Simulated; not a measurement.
# Magnetic state of Fe3Ge from several starts

A self-consistent run ends on one state, which hangs on the start. Several orders of Fe3Ge are therefore started and their energies compared.

Calculated with an electronic-structure code; PBEsol; plane-wave spin-polarised DFT, collinear, default PAW files, self-consistent single point.

### 1. The structure

It takes space group Fm-3m (No. 225, cubic). Conventional cell: a = 5.751 Å, b = 5.751 Å, c = 5.751 Å, α = 90.00°, β = 90.00°, γ = 90.00°. Fe has 8 Fe at 2.49 Å nearest. Nearest to Fe lie 4 Ge at 2.49 Å and 4 Fe at 2.49 Å. Nearest to Ge lie 8 Fe at 2.49 Å. Farther neighbours are not listed.

### 2. Run 1 (ferro +++)

A self-consistent run from these starting moments shows which magnetic state they lead to.

All moments start parallel, the simplest order.

input.yaml

```yaml
crystal:
  lattice:
    - [0.0, 2.8755854299, 2.8755854299]
    - [2.8755854299, 0.0, 2.8755854299]
    - [2.8755854299, 2.8755854299, 0.0]
  atoms:
    - { symbol: Fe, position: [0.5, 0.5, 0.5], spin: 2.8 }
    - { symbol: Fe, position: [0.25, 0.25, 0.25], spin: 2.8 }
    - { symbol: Fe, position: [0.75, 0.75, 0.75], spin: 2.8 }
    - { symbol: Ge, position: [0.0, 0.0, 0.0] }
magnetization:
  spin_polarized: true
kpoints:
  mp_grid: { grid: [14, 14, 14] }
hamiltonian:
  xc: pbesol
scf:
  occupations: { method: fermi_dirac, width: 0.1 }
  lower_state_search: "off"
checkpoint:
  write: ground.run
  compress: false
  write_wavefunctions: false
  write_every: 100000
```

The run is started by

```console
> dft run input.yaml --threads 2 --pin off --max-ram 5120MiB --backend cpu --events-out ev --progress --plain --runs-dir out
```

Numbers of over 12 decimals in the logs are rounded to 6 here.

What it wrote:

```text
Engine: dft, aarch64-unknown-linux-gnu
Pseudopotentials: kind: paw
Pseudopotential: Fe, paw, valence charge 16, recommended cutoff 420 eV (normal), Fe.paw
Pseudopotential: Ge, paw, valence charge 14, recommended cutoff 420 eV (normal), Ge.paw
Functional definition: PBEsol
  exchange = pbesol_x
  correlation = pbesol_c
Crystal: 4 atoms, lattice volume = 47.556 Å³
Basis set: ecut = 420 eV, 941 PW (Γ)
Bands: 43, of which v1, the nominal top of the filled ones, is band 31 counted from 1 (30 counted from 0)
Symmetry: 48 space group operations
Space group: Fm-3m (ITA 225), of the structure as read, at distance tolerance 3.6e-5 Å
Magnetic group: BNS 225.116 (UNI 1618), of the structure as read, at distance tolerance 3.6e-5 Å
k-points: 104 of 2744
Non-local potential: Fe, projectors of the file, l = 0: 3, l = 1: 2, l = 2: 3, l = 3: 1
Non-local potential: Ge, projectors of the file, l = 0: 2, l = 1: 2, l = 2: 3, l = 3: 1
PAW form: soft (Blöchl's): semilocal exchange-correlation on the pseudo side does not see the compensation charge
PAW frozen core: Fe, regenerated for the run's functional, and the local potential with it (the file was generated under x = pbe(κ = 0.804, μ = 0.219515), c = pbe(β = 0.066725))
PAW frozen core: Ge, regenerated for the run's functional, and the local potential with it (the file was generated under x = pbe(κ = 0.804, μ = 0.219515), c = pbe(β = 0.066725))
PAW one-centre angular grid: Fe, 590 points (default); XC on 64 Gauss nodes
PAW one-centre angular grid: Ge, 590 points (default); XC on 64 Gauss nodes
Initial density: superposition of atomic densities (chi_scale 0.1, normalization cell)
Starting moments: Σ|m| = 8.4 μB on 3 of 4 sites
Initial wavefunctions: pseudopotential atomic-orbital guess
Functional: x = pbesol(κ = 0.804, μ = 0.123457), c = pbesol(β = 0.046)
iter 1 solved again at ethr=1.64e-3 eV; its pass at ethr=3.10e-3 eV (dr2=1.02e0 eV) is discarded
SCF iter   1: F=—  HF=-17600.354977 eV  |F-HF|=—  |Δ(HF+E_count)|=         —  Δρ=4.98e-2 (↑4.74e-2 ↓4.98e-2)  dr2=1.02e0  dr2_m=8.12e-1  M=6.564 μB ∫|m|=6.794 μB  β_m=0.30  ethr=1.64e-3  ⟨swp⟩=1.2  Hψ=39343  notcnv=0
preconditioner: auto → Kerker (q_TF=auto, 2.852 Å⁻¹)  [metal: Δε(μ)=0.005 eV  Ē_g=13.807 eV  σ=0.100 eV  W_gap=0.01  n_scr=14 (ndim 8)  ℏωp=33.2 eV  f_vac=0.000  D(μ)=3.24/eV (n_scr^D=26)]
spin=Collinear: Kerker preconditioning applied to the charge; magnetization (m = ρ↑ − ρ↓) channel mixes plain (no charge-response kernel on spin).
SCF iter   2: F=—  HF=-17600.465041 eV  |F-HF|=—  |Δ(HF+E_count)|=   1.10e-1  Δρ=4.17e-2 (↑4.17e-2 ↓3.06e-2)  dr2=6.76e-1  dr2_m=4.24e-1  M=6.490 μB ∫|m|=6.752 μB  β_m=0.30  ethr=1.64e-3  ⟨swp⟩=2.0  Hψ=11136  notcnv=0
SCF iter   3: F=—  HF=-17600.541678 eV  |F-HF|=—  |Δ(HF+E_count)|=   7.66e-2  Δρ=3.70e-2 (↑3.11e-2 ↓3.70e-2)  dr2=5.41e-1  dr2_m=3.83e-1  M=6.324 μB ∫|m|=6.641 μB  β_m=0.30  ethr=1.09e-3  ⟨swp⟩=2.0  Hψ=11710  notcnv=0  defer=214
SCF iter   4: F=—  HF=-17600.498180 eV  |F-HF|=—  |Δ(HF+E_count)|=   4.35e-2  Δρ=2.16e-2 (↑2.16e-2 ↓1.80e-2)  dr2=4.15e-2  dr2_m=1.59e-1  M=6.337 μB ∫|m|=6.660 μB  β_m=0.30  ethr=8.73e-4  ⟨swp⟩=2.1  Hψ=14461  notcnv=0  defer=420
SCF iter   5: F=—  HF=-17600.534375 eV  |F-HF|=—  |Δ(HF+E_count)|=   3.62e-2  Δρ=1.89e-2 (↑1.65e-2 ↓1.89e-2)  dr2=5.01e-3  dr2_m=1.35e-1  M=6.242 μB ∫|m|=6.595 μB  β_m=0.30  ethr=6.69e-5  ⟨swp⟩=2.0  Hψ=12668  notcnv=0  defer=419
SCF iter   6: F=—  HF=-17600.559739 eV  |F-HF|=—  |Δ(HF+E_count)|=   2.54e-2  Δρ=1.51e-2 (↑1.51e-2 ↓1.40e-2)  dr2=4.48e-3  dr2_m=9.04e-2  M=6.185 μB ∫|m|=6.552 μB  β_m=0.30  ethr=8.09e-6  ⟨swp⟩=2.4  Hψ=13903  notcnv=0  defer=419
SCF iter   7: F=—  HF=-17600.576115 eV  |F-HF|=—  |Δ(HF+E_count)|=   1.64e-2  Δρ=1.36e-2 (↑1.26e-2 ↓1.36e-2)  dr2=1.77e-3  dr2_m=7.44e-2  M=6.120 μB ∫|m|=6.502 μB  β_m=0.30  ethr=7.22e-6  ⟨swp⟩=2.2  Hψ=14329  notcnv=0  defer=419
SCF iter   8: F=—  HF=-17600.587827 eV  |F-HF|=—  |Δ(HF+E_count)|=   1.17e-2  Δρ=1.23e-2 (↑1.09e-2 ↓1.23e-2)  dr2=3.62e-3  dr2_m=5.79e-2  M=6.067 μB ∫|m|=6.459 μB  β_m=0.30  ethr=2.85e-6  ⟨swp⟩=2.5  Hψ=13622  notcnv=0  defer=419
SCF iter   9: F=—  HF=-17600.595637 eV  |F-HF|=—  |Δ(HF+E_count)|=   7.81e-3  Δρ=1.10e-2 (↑9.46e-3 ↓1.10e-2)  dr2=4.55e-3  dr2_m=4.52e-2  M=6.021 μB ∫|m|=6.420 μB  β_m=0.30  ethr=2.85e-6  ⟨swp⟩=1.5  Hψ=9269  notcnv=0  defer=419
[...]
Mixer restart at iter 12: flushing history
spin-set hold released at iteration 12 (site moments contracting): the magnetisation degrees of freedom join the quasi-Newton model from the next iteration; the mixer history was flushed
SCF iter  13: F=—  HF=-17600.610270 eV  |F-HF|=—  |Δ(HF+E_count)|=   1.93e-3  Δρ=7.00e-3 (↑7.00e-3 ↓4.16e-3)  dr2=7.41e-3  dr2_m=1.22e-2  M=5.890 μB ∫|m|=6.294 μB  β_m=0.47  ethr=2.85e-6  ⟨swp⟩=2.2  Hψ=14564  notcnv=0  defer=419
SCF iter  14: F=—  HF=-17600.613844 eV  |F-HF|=—  |Δ(HF+E_count)|=   3.57e-3  Δρ=1.02e-2 (↑3.99e-3 ↓1.02e-2)  dr2=4.04e-2  dr2_m=1.74e-2  M=5.836 μB ∫|m|=6.247 μB  β_m=0.08  ethr=2.85e-6  ⟨swp⟩=2.0  Hψ=16495  notcnv=0  defer=420  recentre
SCF iter  15: F=—  HF=-17600.611195 eV  |F-HF|=—  |Δ(HF+E_count)|=   2.65e-3  Δρ=5.65e-3 (↑5.65e-3 ↓4.61e-3)  dr2=5.24e-4  dr2_m=1.13e-2  M=5.861 μB ∫|m|=6.265 μB  β_m=0.15  ethr=2.85e-6  ⟨swp⟩=2.0  Hψ=15401  notcnv=0  defer=415
SCF iter  16: F=—  HF=-17600.614258 eV  |F-HF|=—  |Δ(HF+E_count)|=   3.06e-3  Δρ=3.74e-3 (↑3.74e-3 ↓3.21e-3)  dr2=2.77e-4  dr2_m=5.12e-3  M=5.791 μB ∫|m|=6.193 μB  β_m=0.30  ethr=8.45e-7  ⟨swp⟩=2.0  Hψ=13199  notcnv=0  defer=418
SCF iter  17: F=—  HF=-17600.616907 eV  |F-HF|=—  |Δ(HF+E_count)|=   2.65e-3  Δρ=4.68e-4 (↑4.68e-4 ↓3.06e-4)  dr2=2.07e-5  dr2_m=5.96e-5  M=5.641 μB ∫|m|=6.034 μB  β_m=0.65  ethr=4.47e-7  ⟨swp⟩=2.3  Hψ=15527  notcnv=0  defer=421
SCF iter  18: F=—  HF=-17600.616982 eV  |F-HF|=—  |Δ(HF+E_count)|=   7.53e-5  Δρ=1.78e-4 (↑1.78e-4 ↓1.34e-4)  dr2=1.56e-5  dr2_m=5.70e-6  M=5.627 μB ∫|m|=6.016 μB  β_m=0.67  ethr=3.33e-8  ⟨swp⟩=2.0  Hψ=14617  notcnv=0  defer=420
SCF iter  19: F=—  HF=-17600.616988 eV  |F-HF|=—  |Δ(HF+E_count)|=   5.12e-6  Δρ=8.23e-5 (↑4.14e-5 ↓8.23e-5)  dr2=5.19e-6  dr2_m=4.16e-7  M=5.626 μB ∫|m|=6.014 μB  β_m=0.71  ethr=2.52e-8  ⟨swp⟩=2.0  Hψ=14232  notcnv=0  defer=420
SCF iter  20: F=—  HF=-17600.616988 eV  |F-HF|=—  |Δ(HF+E_count)|=   4.12e-7  Δρ=8.45e-5 (↑3.77e-5 ↓8.45e-5)  dr2=6.77e-6  dr2_m=2.85e-7  M=5.626 μB ∫|m|=6.015 μB  β_m=0.86  ethr=8.37e-9  ⟨swp⟩=1.8  Hψ=9535  notcnv=0  defer=420
SCF iter  21: F=-17600.616988 eV  HF=-17600.616988 eV  |F-HF|=1.05e-7  |Δ(HF+E_count)|=   2.47e-7  Δρ=9.04e-6 (↑6.20e-6 ↓9.04e-6)  dr2=9.07e-8  dr2_m=4.20e-9  M=5.627 μB ∫|m|=6.015 μB  ethr=1.61e-10  ⟨swp⟩=2.0  Hψ=22611  notcnv=0
SCF 1 converged in 21 iterations: F = -17600.616988 eV  dr2 = 9.07e-8
  greatest PAW one-centre occupation: 1.002 electrons in one spin orbital (limit 2), on the Fe atom at site 0 (counted from 0), in its partial waves of l = 1
SCF converged after 21 iterations
Magnetization: 5.6267 μB (33.8134 up, 28.1866 down)
Absolute magnetization: 6.0156 μB (∫|ρ↑−ρ↓|, with the PAW one-centre terms)
Spin contamination: 0.0874 ħ² per cell (⟨S²⟩ above its minimum at these occupations)
Per-site moments (μB) at R_I (Å): [(2.557200, 1.027261), (1.603030, 1.027261), (1.603030, 1.027261), (-0.050835, 1.027261)]
Free energy (F): -17600.616988 eV
Harris-Foulkes:  -17600.616988 eV  (|F-HF|=1.05e-7)
Internal energy: -17600.502565 eV  (E = F + TS)
E sigma→0 (E₀):  -17600.559776 eV
Entropy (-TS):   -0.114423 eV (-28.606 meV/atom)
Fermi energy:    18.050553 eV
--- Per-component energies (eV) ---
  E_band       = -678.723924
  E_kinetic    = 1169.950175
  E_local      = -8140.548055  (includes V_loc(G=0)·N_el)
  E_nonlocal   = 1083.898297
  E_hartree    = 3470.733392
  E_xc         = -427.579438
  E_vxc        = -520.810287  (∫ρ·V_xc dr)
  E_paw        = -5988.102775  (= ΣΔE_a)
  E_vpaw       = -1212.673628  (= ΣTr[D̂ρ^β])
  E_aug_tail   = 0.002750  (compensation charges beyond the density's cutoff)
  E_ewald      = -8770.312452
  E_core_change = 1.455541  (= ΣΔE_core)
  E_smearing   = -0.114423  (= −TS)
  E_closure    = -0.000000  (closes the sum)
  Σ components = -17600.616988   (vs F -17600.616988, Δ=0.00e0)
```

Wall time 21 s (2 threads of Arm Neoverse V1, shared host); peak memory 0.54 GiB.

In the SCF lines HF is the Harris–Foulkes energy and dr2 the Hartree energy of the density residual, in eV; the loop may stop once dr2 is under the threshold and the program's other checks hold. Hψ counts applications of the Hamiltonian.

Site moment by atom:

```csv
atom,site moment (μB)
Fe1,2.56
Fe2,1.60
Fe3,1.60
Ge4,-0.05
```

The run ends ferromagnetic, with moments up to 2.56 μB.

### 3. Start 2: antiferro q=(0,0,1/2) +−+−−+

Wavevectors q are in fractions of the reciprocal vectors of the first cell as typed.

Now an order with opposed moments, at the same cutoff and smearing.

The cell is doubled to 8 atoms to hold this order.

input.yaml, the sections that differ from step 2:

```yaml
crystal:
  lattice:
    - [0.0, 2.8755854299, 2.8755854299]
    - [2.8755854299, 0.0, 2.8755854299]
    - [5.7511708598, 5.7511708598, 0.0]
  atoms:
    - { symbol: Fe, position: [0.5, 0.5, 0.25], spin: 2.8 }
    - { symbol: Fe, position: [0.5, 0.5, 0.75], spin: -2.8 }
    - { symbol: Fe, position: [0.25, 0.25, 0.125], spin: 2.8 }
    - { symbol: Fe, position: [0.25, 0.25, 0.625], spin: -2.8 }
    - { symbol: Fe, position: [0.75, 0.75, 0.375], spin: -2.8 }
    - { symbol: Fe, position: [0.75, 0.75, 0.875], spin: 2.8 }
    - { symbol: Ge, position: [0.0, 0.0, 0.0] }
    - { symbol: Ge, position: [0.0, 0.0, 0.5] }
kpoints:
  mp_grid: { grid: [14, 14, 7] }
output:
  write_density: true
  write_potential: true
  elf: true
  volumetric_format: npy
# magnetization, hamiltonian, scf, checkpoint: as in step 2
```

What it wrote:

```text
Engine: dft, aarch64-unknown-linux-gnu
Pseudopotentials: kind: paw
Pseudopotential: Fe, paw, valence charge 16, recommended cutoff 420 eV (normal), Fe.paw
Pseudopotential: Ge, paw, valence charge 14, recommended cutoff 420 eV (normal), Ge.paw
Functional definition: PBEsol
  exchange = pbesol_x
  correlation = pbesol_c
Crystal: 8 atoms, lattice volume = 95.113 Å³
Basis set: ecut = 420 eV, 1853 PW (Γ)
Bands: 85, of which v1, the nominal top of the filled ones, is band 62 counted from 1 (61 counted from 0)
Symmetry: 6 space group operations
Space group: R3m (ITA 160), of the structure as read, at distance tolerance 4.6e-5 Å
Magnetic group: BNS 160.68 (UNI 1298), of the structure as read, at distance tolerance 4.6e-5 Å
k-points: 144 of 1372 (time reversal used)
Non-local potential: Fe, projectors of the file, l = 0: 3, l = 1: 2, l = 2: 3, l = 3: 1
Non-local potential: Ge, projectors of the file, l = 0: 2, l = 1: 2, l = 2: 3, l = 3: 1
PAW form: soft (Blöchl's): semilocal exchange-correlation on the pseudo side does not see the compensation charge
PAW frozen core: Fe, regenerated for the run's functional, and the local potential with it (the file was generated under x = pbe(κ = 0.804, μ = 0.219515), c = pbe(β = 0.066725))
PAW frozen core: Ge, regenerated for the run's functional, and the local potential with it (the file was generated under x = pbe(κ = 0.804, μ = 0.219515), c = pbe(β = 0.066725))
PAW one-centre angular grid: Fe, 590 points (default); XC on 64 Gauss nodes
PAW one-centre angular grid: Ge, 590 points (default); XC on 64 Gauss nodes
Initial density: superposition of atomic densities (chi_scale 0.1, normalization cell)
Starting moments: Σ|m| = 16.8 μB on 6 of 8 sites
Starting magnetic order: antiferromagnet; a translation exchanges its spin sublattices: spin-degenerate at every k-point
Initial wavefunctions: pseudopotential atomic-orbital guess
Functional: x = pbesol(κ = 0.804, μ = 0.123457), c = pbesol(β = 0.046)
iter 1 solved again at ethr=1.97e-3 eV; its pass at ethr=3.10e-3 eV (dr2=2.44e0 eV) is discarded
SCF iter   1: F=—  HF=-35200.137744 eV  |F-HF|=—  |Δ(HF+E_count)|=         —  Δρ=5.60e-2 (↑5.60e-2 ↓5.60e-2)  dr2=2.44e0  dr2_m=2.15e0  M=0.000 μB ∫|m|=13.250 μB  β_m=0.30  ethr=1.97e-3  ⟨swp⟩=2.0  Hψ=52609  notcnv=0
preconditioner: auto → Kerker (q_TF=auto, 2.852 Å⁻¹)  [metal: Δε(μ)=0.003 eV  Ē_g=13.432 eV  σ=0.100 eV  W_gap=0.01  n_scr=36 (ndim 8)  ℏωp=33.2 eV  f_vac=0.000  D(μ)=8.52/eV (n_scr^D=110)]
spin=Collinear: Kerker preconditioning applied to the charge; magnetization (m = ρ↑ − ρ↓) channel mixes plain (no charge-response kernel on spin).
SCF iter   2: F=—  HF=-35200.394972 eV  |F-HF|=—  |Δ(HF+E_count)|=   2.57e-1  Δρ=4.65e-2 (↑4.65e-2 ↓4.65e-2)  dr2=3.37e0  dr2_m=1.10e0  M=0.000 μB ∫|m|=13.080 μB  β_m=0.30  ethr=1.97e-3  ⟨swp⟩=2.0  Hψ=14791  notcnv=0
SCF iter   3: F=—  HF=-35200.556971 eV  |F-HF|=—  |Δ(HF+E_count)|=   1.62e-1  Δρ=4.53e-2 (↑4.53e-2 ↓4.53e-2)  dr2=2.93e0  dr2_m=1.12e0  M=0.000 μB ∫|m|=12.885 μB  β_m=0.30  ethr=1.97e-3  ⟨swp⟩=2.0  Hψ=15079  notcnv=0  defer=387
SCF iter   4: F=—  HF=-35200.366306 eV  |F-HF|=—  |Δ(HF+E_count)|=   1.91e-1  Δρ=2.17e-2 (↑2.17e-2 ↓2.17e-2)  dr2=6.53e-2  dr2_m=3.88e-1  M=0.000 μB ∫|m|=12.898 μB  β_m=0.30  ethr=1.97e-3  ⟨swp⟩=2.0  Hψ=16165  notcnv=0  defer=1089
SCF iter   5: F=—  HF=-35200.433442 eV  |F-HF|=—  |Δ(HF+E_count)|=   6.71e-2  Δρ=1.85e-2 (↑1.85e-2 ↓1.85e-2)  dr2=1.05e-2  dr2_m=2.93e-1  M=0.000 μB ∫|m|=12.770 μB  β_m=0.30  ethr=5.26e-5  ⟨swp⟩=2.0  Hψ=14394  notcnv=0  defer=1085
SCF iter   6: F=—  HF=-35200.483729 eV  |F-HF|=—  |Δ(HF+E_count)|=   5.03e-2  Δρ=1.63e-2 (↑1.63e-2 ↓1.63e-2)  dr2=2.13e-2  dr2_m=2.25e-1  M=0.000 μB ∫|m|=12.647 μB  β_m=0.30  ethr=8.49e-6  ⟨swp⟩=2.0  Hψ=16686  notcnv=0  defer=1085
SCF iter   7: F=—  HF=-35200.517713 eV  |F-HF|=—  |Δ(HF+E_count)|=   3.40e-2  Δρ=1.31e-2 (↑1.31e-2 ↓1.31e-2)  dr2=8.54e-2  dr2_m=1.28e-1  M=0.000 μB ∫|m|=12.572 μB  β_m=0.30  ethr=8.49e-6  ⟨swp⟩=2.2  Hψ=19426  notcnv=0  defer=1085
SCF iter   8: F=—  HF=-35200.532946 eV  |F-HF|=—  |Δ(HF+E_count)|=   1.52e-2  Δρ=1.22e-2 (↑1.22e-2 ↓1.22e-2)  dr2=6.19e-3  dr2_m=1.30e-1  M=0.000 μB ∫|m|=12.460 μB  β_m=0.30  ethr=8.49e-6  ⟨swp⟩=2.7  Hψ=20566  notcnv=0  defer=1076
SCF iter   9: F=—  HF=-35200.548720 eV  |F-HF|=—  |Δ(HF+E_count)|=   1.58e-2  Δρ=1.11e-2 (↑1.11e-2 ↓1.11e-2)  dr2=1.18e-2  dr2_m=1.05e-1  M=0.000 μB ∫|m|=12.369 μB  β_m=0.30  ethr=4.99e-6  ⟨swp⟩=1.3  Hψ=11322  notcnv=0  defer=1076
[...]
spin-set hold released at iteration 11 (site moments contracting): the magnetisation degrees of freedom join the quasi-Newton model from the next iteration; the mixer history was flushed
[...]
SCF iter  54: F=—  HF=-35200.640362 eV  |F-HF|=—  |Δ(HF+E_count)|=   1.13e-2  Δρ=4.53e-3 (↑4.53e-3 ↓4.53e-3)  dr2=4.08e-2  dr2_m=1.06e-2  M=0.000 μB ∫|m|=10.261 μB  β_m=0.00  ethr=8.39e-7  ⟨swp⟩=2.1  Hψ=20615  notcnv=0  defer=1085
[...]
SCF iter  56: F=—  HF=-35200.591167 eV  |F-HF|=—  |Δ(HF+E_count)|=   3.62e-2  Δρ=6.27e-3 (↑6.27e-3 ↓6.27e-3)  dr2=7.37e-2  dr2_m=2.12e-2  M=0.000 μB ∫|m|=11.851 μB  β_m=0.00  ethr=8.39e-7  ⟨swp⟩=3.0  Hψ=26644  notcnv=0  defer=1084  recentre
[...]
SCF iter  59: F=—  HF=-35200.698020 eV  |F-HF|=—  |Δ(HF+E_count)|=   2.76e-2  Δρ=9.29e-3 (↑9.29e-3 ↓9.29e-3)  dr2=1.87e-1  dr2_m=4.17e-2  M=0.000 μB ∫|m|=8.952 μB  β_m=0.00  ethr=8.39e-7  ⟨swp⟩=3.0  Hψ=21728  notcnv=0  defer=1087
SCF iter  60: F=—  HF=-35200.829248 eV  |F-HF|=—  |Δ(HF+E_count)|=   1.31e-1  Δρ=2.25e-2 (↑2.25e-2 ↓2.25e-2)  dr2=1.32e0  dr2_m=2.13e-1  M=0.000 μB ∫|m|=9.760 μB  β_m=0.00  ethr=8.39e-7  ⟨swp⟩=3.8  Hψ=27563  notcnv=0  defer=1090  recentre
SCF iter  61: F=—  HF=-35200.863193 eV  |F-HF|=—  |Δ(HF+E_count)|=   3.39e-2  Δρ=2.66e-2 (↑2.66e-2 ↓2.66e-2)  dr2=1.87e0  dr2_m=2.91e-1  M=0.000 μB ∫|m|=10.036 μB  β_m=0.00  ethr=8.39e-7  ⟨swp⟩=2.0  Hψ=23259  notcnv=0  defer=1081
SCF iter  62: F=—  HF=-35200.812189 eV  |F-HF|=—  |Δ(HF+E_count)|=   5.10e-2  Δρ=2.10e-2 (↑2.10e-2 ↓2.10e-2)  dr2=1.12e0  dr2_m=1.89e-1  M=0.000 μB ∫|m|=9.586 μB  β_m=0.00  ethr=8.39e-7  ⟨swp⟩=3.0  Hψ=22104  notcnv=0  defer=1081
SCF iter  63: F=—  HF=-35200.747726 eV  |F-HF|=—  |Δ(HF+E_count)|=   6.45e-2  Δρ=1.46e-2 (↑1.46e-2 ↓1.46e-2)  dr2=5.17e-1  dr2_m=9.67e-2  M=0.000 μB ∫|m|=9.009 μB  β_m=0.00  ethr=8.39e-7  ⟨swp⟩=3.1  Hψ=25493  notcnv=0  defer=1081
Error: SIGTERM received: cancelled by the caller after 63 completed SCF iterations
```

Run time: 6.2 min. Hardware: 2 threads; peak memory 1.3 GiB.

Residual by cycle:

cycle, log10 residual and a bar from the least value:
```
        1        0.4 ##############################
        7       -1.1 ##########
       12       -1.4 ######
       18       -1.7 ##
       24       -1.3 ########
       29       -1.8 
       35       -1.1 ##########
       40       -1.2 ########
       46       -1.4 #####
       52       -1.4 ######
       57       -1.2 #########
       63       -0.3 #####################
```

The run was cut off at its time limit.

After 63 cycles the residual stands at 0.52.

The program's message: “Error: SIGTERM received: cancelled by the caller after 63 completed SCF iterations”

### 4. Run 3 (antiferro q=(0,1/2,1/2) +−+−−+)

The density is converged from the given moments; the state reached depends on that start.

The cell is doubled to 8 atoms to hold this order.

input.yaml, the sections that differ from step 3:

```yaml
crystal:
  lattice:
    - [0.0, 2.8755854299, 2.8755854299]
    - [5.7511708598, 0.0, 5.7511708598]
    - [5.7511708598, 2.8755854299, 2.8755854299]
  atoms:
    - { symbol: Fe, position: [0.5, 0.0, 0.5], spin: 2.8 }
    - { symbol: Fe, position: [0.5, 0.5, 0.5], spin: -2.8 }
    - { symbol: Fe, position: [0.25, 0.0, 0.25], spin: 2.8 }
    - { symbol: Fe, position: [0.25, 0.5, 0.25], spin: -2.8 }
    - { symbol: Fe, position: [0.75, 0.0, 0.75], spin: -2.8 }
    - { symbol: Fe, position: [0.75, 0.5, 0.75], spin: 2.8 }
    - { symbol: Ge, position: [0.0, 0.0, 0.0] }
    - { symbol: Ge, position: [0.0, 0.5, 0.0] }
kpoints:
  mp_grid: { grid: [14, 7, 14] }
# magnetization, hamiltonian, scf, checkpoint: as in step 3
# output: removed
```

What it wrote:

```text
[...]
Per-site moments (μB) at R_I (Å): [(2.487120, 1.027261), (-2.487120, 1.027261), (1.500828, 1.027261), (-1.500828, 1.027261), (-1.500828, 1.027261), (1.500828, 1.027261), (-0.00330327, 1.027261), (0.00330327, 1.027261)]
Free energy (F): -35200.627795 eV
[...]
Internal energy: -35200.349518 eV  (E = F + TS)
E sigma→0 (E₀):  -35200.488656 eV
Entropy (-TS):   -0.278277 eV (-34.785 meV/atom)
Fermi energy:    18.207883 eV
[...]
[key lines of the parts left out:]
SCF converged after 26 iterations
Magnetization: 0.0000 μB (62.0000 up, 62.0000 down)
```

Wall time 2.8 min (2 threads); peak memory 1.3 GiB.

Site moment by atom:

```csv
atom,site moment (μB)
Fe1,2.49
Fe2,-2.49
Fe3,1.50
Fe4,-1.50
Fe5,-1.50
Fe6,1.50
Ge7,0.00
Ge8,0.00
```

The run ends antiferromagnetic, with moments up to 2.49 μB, 75.8 meV an atom above the first run in free energy.

(Part 1 of 2 ends here.)

[Logs and program files are shortened in this print: banners, set-up blocks, solver, clock and traceback lines can be left out without a mark of their own.]

[Logs are printed without paths, hosts, clocks, repeated set-up lines and the standing remarks that a program may print on its own settings, such as how far it seeks lower states.]

[Hosts, paths, dates, database ids (printed as entryN), source tags and the programs' standing remarks are cut or masked in the printed files.]

[Where a cell is said to come from a database of computed structures, the database is the Materials Project.]
